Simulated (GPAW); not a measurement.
# FeS2 (Marcasite): changed settings of a GW run in GPAW, part 2 of 2

A base run on FeS2 (Marcasite), then changed inputs.

GPAW 26.7.0; LDA and many-body steps on it, plane waves. Known limits of the many-body steps: not at the basis limit; no spin polarisation; d states lean on the start; coarse k mesh.

So far. Step 3 (Fit frequency of the plasmon pole): Against G0W0 in GPAW (2×2×4 mesh, 95 bands, screening to 65 eV, Godby-Needs plasmon pole), the gap moves by +0.017 eV. Step 5 (Treatment of q = 0): Against G0W0 in GPAW (2×2×4 mesh, 95 bands, screening to 65 eV, Godby-Needs plasmon pole), the gap moves by +0.011 eV.

The database entry behind the starting cell differs from later determinations by our own check (an axis about 0.6 % short against later determinations), so it need not match the best structure at ambient conditions.

### 6. Fewer bands

Level of this step: G0W0 on LDA, plane waves, PAW (GPAW).

run.py reads:

```python
import json
import numpy as np
from gpaw.mpi import world
from gpaw.response.g0w0 import G0W0

gw = G0W0('full.gpw',
    filename='gw',
    kpts=[0, 4, 5],
    bands=(18, 22),
    ecut=65,
    nbands=40,
    integrate_gamma='WS',
    ppa=True)
gw.calculate()
res = {mode: {k: v for k, v in r.items() if k != 'sigma_eskwn'}
       for mode, r in gw.all_results.items()}

if world.rank == 0:
    with open('result.json', 'w') as f:
        json.dump(res, f, default=lambda x: x.tolist())
```

The run is started by

```bash
$ mpirun -n 4 gpaw python run.py
```

Numbers of over 12 decimals in the logs are rounded to 6 here.

What it wrote:

```text
Using integrator: PointIntegrator
FrequencyGridDescriptor(from 0.000+0.000j to 0.000+27.211j eV, 2 points)
Nonperiodic BCs:  [False False False]
Using integrator: PointIntegrator
FrequencyGridDescriptor(from 0.000+0.000j to 0.000+27.211j eV, 2 points)
Nonperiodic BCs:  [False False False]
  ___  _ _ _
 |   || | | |
 | | || | | |
 |__ ||_____|
 |___|

BZ k-points: Symmetries present (total): 4

  [... matrices ...]
16 k-points: 2 x 2 x 4 Monkhorst-Pack grid + [1/4,1/4,1/8]
12 k-points in the irreducible part of the Brillouin zone
       k-points in crystal coordinates                weights
   0:     0.00000000    0.00000000    0.00000000          1/16
   1:     0.00000000    0.00000000    0.25000000          2/16
   2:     0.00000000    0.00000000    0.50000000          1/16
[...]
9:     0.50000000    0.50000000    0.00000000          1/16
          ...
  11:     0.50000000    0.50000000    0.50000000          1/16

Distributing spins, k-points and bands (1 x 3 x 4) over 4 processes
Number of blocks: 1

Quasi particle states:
k-points (IBZ indices): [0, 4, 5]
Band range: (18, 22)
  [... matrices ...]
Computational parameters:
Plane wave cut-off: 65 eV
Number of bands: 40
Coulomb cutoff: None
Broadening: 0.1 eV

fxc modes: GW
Kernel: RPA
Using Godby-Needs plasmon-pole approximation:
  Fitting energy: i*E0, E0 = 1.000 Hartree
Summing all q:

Calculating screened Coulomb potential
No Coulomb truncation
FrequencyGridDescriptor(from 0.000+0.000j to 0.000+27.211j eV, 2 points)
Removing empty qpoint cache files...

Calculating chi0 body with:
    Ground state adapter containing:
    Number of spins: 1
    Number of kpoints: 16
    Number of irreducible kpoints: 12
    Number of completely occupied states: 20
    Number of partially occupied states: 20
[...]
chi0_wGG: 0.275421 M / cpu
Integrating chi0 body.

Symmetries of q_c:
    Direct symmetries (Uq -> q): 4
    Indirect symmetries (TUq -> q): 0
In total 4 allowed symmetries.

  [... matrices ...]
12 groups of equivalent kpoints. 25.0% reduction.

Integral kind: response function
Integrating chi0 head and wings.

Symmetries of q_c:
    Direct symmetries (Uq -> q): 4
    Indirect symmetries (TUq -> q): 0
In total 4 allowed symmetries.

  [... matrices ...]
12 groups of equivalent kpoints. 25.0% reduction.

Integral kind: response function wings

Calculating chi0 body with:
    Ground state adapter containing:
    Number of spins: 1
    Number of kpoints: 16
    Number of irreducible kpoints: 12
    Number of completely occupied states: 20
    Number of partially occupied states: 20
    Occupied states memory: 5.2734375 M / cpu

    Linear response parametrization:
[... the further q-points ...]

Results:
f:      Occupation numbers
eps:     KS-eigenvalues [eV]
vxc:     KS vxc [eV]
exx:     Exact exchange [eV]
sigma:   Self-energies [eV]
dsigma:  Self-energy derivatives
Z:       Renormalization factors
qp:      QP-energies [eV]

k-point 0 (0): (0.000, 0.000, 0.000)                GW
band       f     eps     vxc     exx   sigma  dsigma       Z      qp
                                                                   GW
  18   1.000   8.589 -29.479 -33.475   5.762  -0.492   0.670   9.773
  19   1.000   8.831 -28.649 -30.524   3.801  -0.453   0.688  10.157
  20   0.000  10.541 -16.007 -11.870  -1.848  -0.251   0.800  12.372
[...]
k-point 1 (4): (0.000, 0.500, 0.250)                GW
band       f     eps     vxc     exx   sigma  dsigma       Z      qp
                                                                   GW
[...]
k-point 2 (5): (0.000, 0.500, 0.500)                GW
band       f     eps     vxc     exx   sigma  dsigma       Z      qp
                                                                   GW
[...]
20   0.000  10.141 -30.792 -24.912  -3.255  -0.450   0.690  11.951
  21   0.000  10.141 -30.792 -24.912  -3.255  -0.450   0.690  11.951
```

Elapsed: 9.5 s, on 4 MPI ranks of Arm Neoverse V2, shared host; peak memory 1.1 GiB; 37 s of CPU time.

Numbers from this step:

```
G0W0 gap on the points computed              : 1.453 eV
least direct G0W0 gap on the computed points : 1.830 eV
Z at the valence top                         : 0.6880
Z at the conduction bottom                   : 0.6895
starting gap on the mesh                     : 0.7702 eV
k of the valence top                         : 0, 0.5, 0.25
k of the conduction bottom                   : 0, 0.5, 0.5
```

### 7. Correction for sheets without truncation

run.py: that of step 6 with these lines changed.

```diff
@@ -10,5 +10,6 @@
     ecut=65,
-    nbands=40,
-    integrate_gamma='WS',
-    ppa=True)
+    nbands=95,
+    integrate_gamma='sphere',
+    ppa=True,
+    q0_correction=True)
 gw.calculate()
```

The run is started by

```bash
$ mpirun -n 4 gpaw python run.py
```

What it wrote:

```text
Using integrator: PointIntegrator
FrequencyGridDescriptor(from 0.000+0.000j to 0.000+27.211j eV, 2 points)
Nonperiodic BCs:  [False False False]
Using integrator: PointIntegrator
FrequencyGridDescriptor(from 0.000+0.000j to 0.000+27.211j eV, 2 points)
Nonperiodic BCs:  [False False False]

--- the script ended with ---
AssertionError
```

It took 12 s on 4 MPI ranks; peak memory 0.58 GiB.

The run stopped with an error after 12 s.

The fault put into this input: correction for sheets without truncation.

### 8. Response cutoff of 2 eV

run.py: that of step 7 with these lines changed.

```diff
@@ -9,7 +9,6 @@
     bands=(18, 22),
-    ecut=65,
-    nbands=95,
-    integrate_gamma='sphere',
-    ppa=True,
-    q0_correction=True)
+    ecut=2,
+    nbands=40,
+    integrate_gamma='WS',
+    ppa=True)
 gw.calculate()
```

The run is started by

```bash
$ mpirun -n 4 gpaw python run.py
```

What it wrote:

```text
Using integrator: PointIntegrator
FrequencyGridDescriptor(from 0.000+0.000j to 0.000+27.211j eV, 2 points)
Nonperiodic BCs:  [False False False]
Using integrator: PointIntegrator
FrequencyGridDescriptor(from 0.000+0.000j to 0.000+27.211j eV, 2 points)
Nonperiodic BCs:  [False False False]
  ___  _ _ _
 |   || | | |
 | | || | | |
 |__ ||_____|
 |___|

BZ k-points: Symmetries present (total): 4

  [... matrices ...]
16 k-points: 2 x 2 x 4 Monkhorst-Pack grid + [1/4,1/4,1/8]
12 k-points in the irreducible part of the Brillouin zone
       k-points in crystal coordinates                weights
   0:     0.00000000    0.00000000    0.00000000          1/16
   1:     0.00000000    0.00000000    0.25000000          2/16
   2:     0.00000000    0.00000000    0.50000000          1/16
[...]
9:     0.50000000    0.50000000    0.00000000          1/16
          ...
  11:     0.50000000    0.50000000    0.50000000          1/16

Distributing spins, k-points and bands (1 x 3 x 4) over 4 processes
Number of blocks: 1

Quasi particle states:
k-points (IBZ indices): [0, 4, 5]
Band range: (18, 22)
  [... matrices ...]
Computational parameters:
Plane wave cut-off: 2 eV
Number of bands: 40
Coulomb cutoff: None
Broadening: 0.1 eV

fxc modes: GW
Kernel: RPA
Using Godby-Needs plasmon-pole approximation:
  Fitting energy: i*E0, E0 = 1.000 Hartree
Summing all q:

Calculating screened Coulomb potential
No Coulomb truncation
FrequencyGridDescriptor(from 0.000+0.000j to 0.000+27.211j eV, 2 points)
Removing empty qpoint cache files...

Calculating chi0 body with:
    Ground state adapter containing:
    Number of spins: 1
    Number of kpoints: 16
    Number of irreducible kpoints: 12
    Number of completely occupied states: 20
    Number of partially occupied states: 20
    Occupied states memory: 5.2734375 M / cpu

    Linear response parametrization:
    q_c: [0.0, 0.0, 0.0]
    Number of frequency points: 2
    Planewave cutoff: 2.0
    Number of bands: 40
    Number of planewaves: 1
    Broadening (eta): 1e-06
    comm.size: 4
    kncomm.size: 4
    blockcomm.size: 1

    Memory estimate of potentially large arrays:
        chi0_wGG: 3.0517578125e-05 M / cpu
Integrating chi0 body.

Symmetries of q_c:
    Direct symmetries (Uq -> q): 4
    Indirect symmetries (TUq -> q): 0
In total 4 allowed symmetries.

  [... matrices ...]
12 groups of equivalent kpoints. 25.0% reduction.

Integral kind: response function
Integrating chi0 head and wings.

Symmetries of q_c:
    Direct symmetries (Uq -> q): 4
    Indirect symmetries (TUq -> q): 0
In total 4 allowed symmetries.

  [... matrices ...]
12 groups of equivalent kpoints. 25.0% reduction.

Integral kind: response function wings

Calculating chi0 body with:
    Ground state adapter containing:
    Number of spins: 1
    Number of kpoints: 16
    Number of irreducible kpoints: 12
    Number of completely occupied states: 20
    Number of partially occupied states: 20
    Occupied states memory: 5.2734375 M / cpu

    Linear response parametrization:
    q_c: [0.0, 0.0, 0.25]
    Number of frequency points: 2
    Planewave cutoff: 2.0
    Number of bands: 40
    Number of planewaves: 1
    Broadening (eta): 1e-06
    comm.size: 4
    kncomm.size: 4
    blockcomm.size: 1

    Memory estimate of potentially large arrays:
        chi0_wGG: 3.0517578125e-05 M / cpu
Integrating chi0 body.

Symmetries of q_c:
    Direct symmetries (Uq -> q): 2
    Indirect symmetries (TUq -> q): 0
In total 2 allowed symmetries.

  [... matrices ...]
16 groups of equivalent kpoints. 0.0% reduction.

Integral kind: response function

[... 1 further calls ...]

--- the script ended with ---
ValueError: zero-size array to reduction operation maximum which has no identity
```

Elapsed: 14 s, on 4 MPI ranks; peak memory 0.96 GiB.

The run stopped with an error after 14 s.

The program's words: ValueError: zero-size array to reduction operation maximum which has no identity

The fault put into this input: response cutoff of 2 eV.

### 9. Side by side

Times are wall times on 4 MPI ranks of Arm Neoverse V2, shared host, good to a factor of about two.

| run | mesh | bands | screening cutoff (eV) | DFT gap (eV) | gap on the mesh (eV) | direct (eV) | time |
| --- | --- | --- | --- | --- | --- | --- | --- |
| base | 2×2×4 | 95 | 65 | 0.770 | 1.363 | 1.644 | 19 s |
| fit frequency of the plasmon pole | 2×2×4 | 95 | 65 | 0.770 | 1.379 | 1.662 | 19 s |
| low response cutoff | 2×2×4 | 95 | 20 | 0.770 | 1.768 | 1.768 | 17 s |
| treatment of q = 0 | 2×2×4 | 95 | 65 | 0.770 | 1.374 | 1.602 | 18 s |
| fewer bands | 2×2×4 | 40 | 65 | 0.770 | 1.453 | 1.830 | 9.5 s |

### 10. Summary of results

| Item | Value |
| --- | --- |
| base | 1.363 eV |
| fit frequency of the plasmon pole | 1.379 eV |
| low response cutoff | 1.768 eV |
| treatment of q = 0 | 1.374 eV |
| fewer bands | 1.453 eV |
| known limits | not at the basis limit; no spin polarisation; d states lean on the start; coarse k mesh |

Fit frequency of the plasmon pole: +0.017 eV against base (keys changed: E0). Low response cutoff: +0.405 eV against base (keys changed: ecut_chi). Treatment of q = 0: +0.011 eV against base (keys changed: integrate_gamma). Fewer bands: +0.091 eV against base (keys changed: nbands). Bands and cutoff are finite, so the gap is not at the basis limit. The miss can reach some tenths of an eV and take either sign; the mesh is an error of its own. These stock PAW sets were not made for GW. In the G0W0 runs levels were corrected at 3 k points alone, so a gap called «on the mesh» is the least over those, and an edge elsewhere would be missed. The 2×2×4 mesh is coarse for this cell, which bears on the long-range parts of exchange and screening. The runs have no spin polarisation. For a closed low-spin shell that is the natural state; where a d or f shell is open it is a constraint, and the gap is then not the crystal's own. With d states at the gap, one-shot GW leans hard on its start.

[Paths, hosts, dates, memory and timing lines, banners, echoed tables and standing remarks are left out of the program output.]

[Logs are printed without paths, hosts, clocks, repeated set-up lines and the standing remarks that a program may print on its own settings, such as how far it seeks lower states.]

[Runs of the session that timed out or met a known fault of the program may be left out.]

[Hosts, paths, dates, database ids (printed as entryN), source tags and the programs' standing remarks are cut or masked in the printed files.]
